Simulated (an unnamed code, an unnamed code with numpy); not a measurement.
# AcBr3: doping and the phonons, part 3 of 3

Aim: how do added electrons or holes change the phonons of AcBr3?

unnamed code; DFT PBEsol, scalar-relativistic, plane waves, PAW.

So far. Step 7 (Ground state, charge 0 e/cell): At this level the gap is 4.02 eV on the k-mesh of the self-consistent run, which can miss the band edges.

The database entry behind the starting cell is an old determination (1948), so it need not match the best structure at ambient conditions.

## 10. Phonons, charge 0.08 e/cell

File input.yaml:

```yaml
crystal:
  lattice:
    - [8.0699999951, 0.0, 0.0]
    - [-4.0349999975, 6.9888250043, 0.0]
    - [0.0, 0.0, 4.69]
  atoms:
    - { symbol: Ac, position: [0.3333333333, 0.6666666667, 0.25] }
    - { symbol: Ac, position: [0.6666666667, 0.3333333333, 0.75] }
    - { symbol: Br, position: [0.386837846, 0.3010796693, 0.25] }
    - { symbol: Br, position: [0.0857581767, 0.386837846, 0.75] }
    - { symbol: Br, position: [0.6989203307, 0.0857581767, 0.25] }
    - { symbol: Br, position: [0.613162154, 0.6989203307, 0.75] }
    - { symbol: Br, position: [0.9142418233, 0.613162154, 0.25] }
    - { symbol: Br, position: [0.3010796693, 0.9142418233, 0.75] }
total_charge: 0.08
kpoints:
  mp_grid: { grid: [6, 6, 8] }
hamiltonian:
  xc: pbesol
scf:
  occupations: { method: fermi_dirac, width: 0.026 }
  n_extra_bands: 14
output:
  eigenvalues: true
phonons:
  method: dfpt
```

Started as:

```
dft run input.yaml --threads 4 --pin off --max-ram 9216MiB --backend cpu --events-out ev --progress --plain --runs-dir out
```

Numbers of over 12 decimals in the logs are rounded to 6 here.

The log of the run:

```text
[...]
Crystal: 8 atoms, lattice volume = 264.515 Å³
Basis set: ecut = 590 eV, 8635 PW (Γ), exchange–correlation on 144×144×96 points (8 copies of the dense FFT grid, shifted against one another)
Bands: 56, of which v1, the nominal top of the filled ones, is band 42 counted from 1 (41 counted from 0)
Symmetry: 12 space group operations
k-points: 100 of 288 (irreducible under 2 space group operations, time reversal used)
[...]
k-point 1: bands = [... 38 lower, 4.4472, 4.6551, 4.8920, 4.8920, 9.1435, 9.6079, 9.6079, 10.1683, ... 10 higher]
  k-point 2: bands = [... 38 lower, 4.2355, 4.3643, 4.6886, 4.6886, 9.4329, 9.6586, 9.6586, 10.4021, ... 10 higher]
  k-point 99: bands = [... 38 lower, 4.5353, 4.5353, 4.7077, 4.7077, 10.1382, 10.1382, 10.5595, 10.5595, ... 10 higher]
[...]
ASR residual: 2.415e-4 → 0.000e0 eV/Å²; symmetrization residual: 6.669e-5 eV/Å²
[...]
[key lines of the parts left out:]
SCF converged after 12 iterations
Free energy (F): -48152.832215 eV
Fermi energy:    4.991200 eV
```

It took 7.1 min on 4 threads of Arm Neoverse V2, shared host; peak memory 6.5 GiB; 28 min of CPU time.

## 11. Self-consistent run, charge 0.32 e/cell

Edit input.yaml of step 10 so:

```diff
@@ -14,3 +14,3 @@
     - { symbol: Br, position: [0.3010796693, 0.9142418233, 0.75] }
-total_charge: 0.08
+total_charge: 0.32
 kpoints:
@@ -23,4 +23,5 @@
 output:
+  forces: true
+  stress: true
   eigenvalues: true
-phonons:
-  method: dfpt
+  populations: true
```

The log of the run:

```text
[...]
Crystal: 8 atoms, lattice volume = 264.515 Å³
Basis set: ecut = 590 eV, 8635 PW (Γ), exchange–correlation on 144×144×90 points (8 copies of the dense FFT grid, shifted against one another)
Bands: 56, of which v1, the nominal top of the filled ones, is band 42 counted from 1 (41 counted from 0)
Symmetry: 12 space group operations
[...]
k-points: 40 of 288
[...]
k-point 39: bands = [... 38 lower, 4.5367, 4.5367, 4.6569, 4.6569, 10.3771, 10.3771, 10.4309, 10.4309, ... 10 higher]
--- Löwdin populations: 8 sites ---
  site symbol       q [e]
     0     Ac     20.8556
     1     Ac     20.8556
     2     Br      6.9706
     3     Br      6.9706
     4     Br      6.9706
     5     Br      6.9706
     6     Br      6.9706
     7     Br      6.9706
  spilling = 0.001734 (of n_electrons = 83.680000)
[key lines of the parts left out:]
SCF converged after 9 iterations
Free energy (F): -48154.018341 eV
Fermi energy:    4.902394 eV
P = ⅓ Tr σ = -0.2576 GPa (-2.576 kbar)
```

It took 26 s on 4 threads; peak memory 1.7 GiB; 1.7 min of CPU time.

## 12. Phonons, charge 0.32 e/cell

Edit input.yaml of step 11 so:

```diff
@@ -23,5 +23,4 @@
 output:
-  forces: true
-  stress: true
   eigenvalues: true
-  populations: true
+phonons:
+  method: dfpt
```

The log of the run:

```text
[...]
Crystal: 8 atoms, lattice volume = 264.515 Å³
Basis set: ecut = 590 eV, 8635 PW (Γ), exchange–correlation on 144×144×96 points (8 copies of the dense FFT grid, shifted against one another)
Bands: 56, of which v1, the nominal top of the filled ones, is band 42 counted from 1 (41 counted from 0)
Symmetry: 12 space group operations
k-points: 100 of 288 (irreducible under 2 space group operations, time reversal used)
[...]
k-point 1: bands = [... 38 lower, 4.4178, 4.6291, 4.8583, 4.8583, 9.1582, 9.6201, 9.6201, 10.1833, ... 10 higher]
  k-point 2: bands = [... 38 lower, 4.2083, 4.3354, 4.6575, 4.6575, 9.4475, 9.6706, 9.6706, 10.4142, ... 10 higher]
  k-point 99: bands = [... 38 lower, 4.5064, 4.5064, 4.6771, 4.6771, 10.1476, 10.1476, 10.5698, 10.5698, ... 10 higher]
[...]
ASR residual: 2.361e-4 → 0.000e0 eV/Å²; symmetrization residual: 7.115e-5 eV/Å²
[...]
[key lines of the parts left out:]
SCF converged after 11 iterations
Free energy (F): -48154.018341 eV
Fermi energy:    4.902401 eV
```

Elapsed: 7.2 min, on 4 threads; peak memory 6.5 GiB; 28 min of CPU time.

## 13. The series

This step: DFT PBEsol, scalar-relativistic, plane waves, PAW (unnamed code with numpy post-processing).

At the cell of the ground state; adiabatic phonons, no LO-TO term. Series, by row:

```csv
cell charge x on a uniform background (positive: holes) (e/cell),carriers (cm^-3),pressure change (GPa),gap between the band sets (eV),Fermi level - valence top (eV),largest force component (eV/Å),highest Γ mode (cm⁻¹),lowest optical Γ mode (cm⁻¹),lowest mode off Γ (cm⁻¹)
-0.32,1.21e21,-0.139,4.028,4.412,0.0584,135.8,34.1,-
-0.08,3.02e20,-0.045,4.021,4.206,0.0182,145.2,56.9,-
0,0,0,4.021,-,1.00e-4,148.2,56.6,-
0.08,3.02e20,0.038,4.038,0.0042,0.0069,147.3,56.5,-
0.32,1.21e21,0.158,4.088,-0.0499,0.0221,144.5,53.2,-
```

Frequency against cell charge x on a uniform background (positive: holes):

```csv
cell charge x on a uniform background (positive: holes) (e/cell),highest Γ mode (cm⁻¹),lowest optical Γ mode (cm⁻¹)
-0.320,136,34.1
-0.080,145,56.9
0.000,148,56.6
0.080,147,56.5
0.320,144,53.2
```

## 14. Outcome

- cell charge x on a uniform background (positive: holes) (e/cell), first and last: -0.32 and 0.32
- pressure change (GPa), first and last: -0.139 and 0.158
- gap between the band sets (eV), first and last: 4.028 and 4.088
- Fermi level - valence top (eV), first and last: 4.412 and -0.0499
- largest force component (eV/Å), first and last: 0.0584 and 0.0221
- highest Γ mode (cm⁻¹), first and last: 135.8 and 144.5
- lowest optical Γ mode (cm⁻¹), first and last: 34.1 and 53.2

What this shows: With electrons at 1.2e21 cm⁻³ the highest zone-centre frequency falls by 8.4 %. With holes at 1.2e21 cm⁻³ the highest zone-centre frequency falls by 2.5 %. The highest zone-centre frequency goes from 148 to 144 cm⁻¹ at the last point. Frequencies are ranked by size, not followed by pattern, so where modes cross a single mode can soften far more than these figures show. In the members of the series only the zone centre was solved for the phonons. The ions stay at the places of the neutral crystal. The added charge is neutralised by a uniform background, so no dopant atoms are present, and the pressure of such a cell depends on that convention. Spin–orbit coupling is left out, which can shift and split bands of the heavier elements.

[Launcher and loader lines and one remark on files are left out of these logs.]

[Logs are printed without paths, hosts, clocks, repeated set-up lines and the standing remarks that a program may print on its own settings, such as how far it seeks lower states.]

[Hosts, paths, dates, database ids (printed as entryN), source tags and the programs' standing remarks are cut or masked in the printed files.]
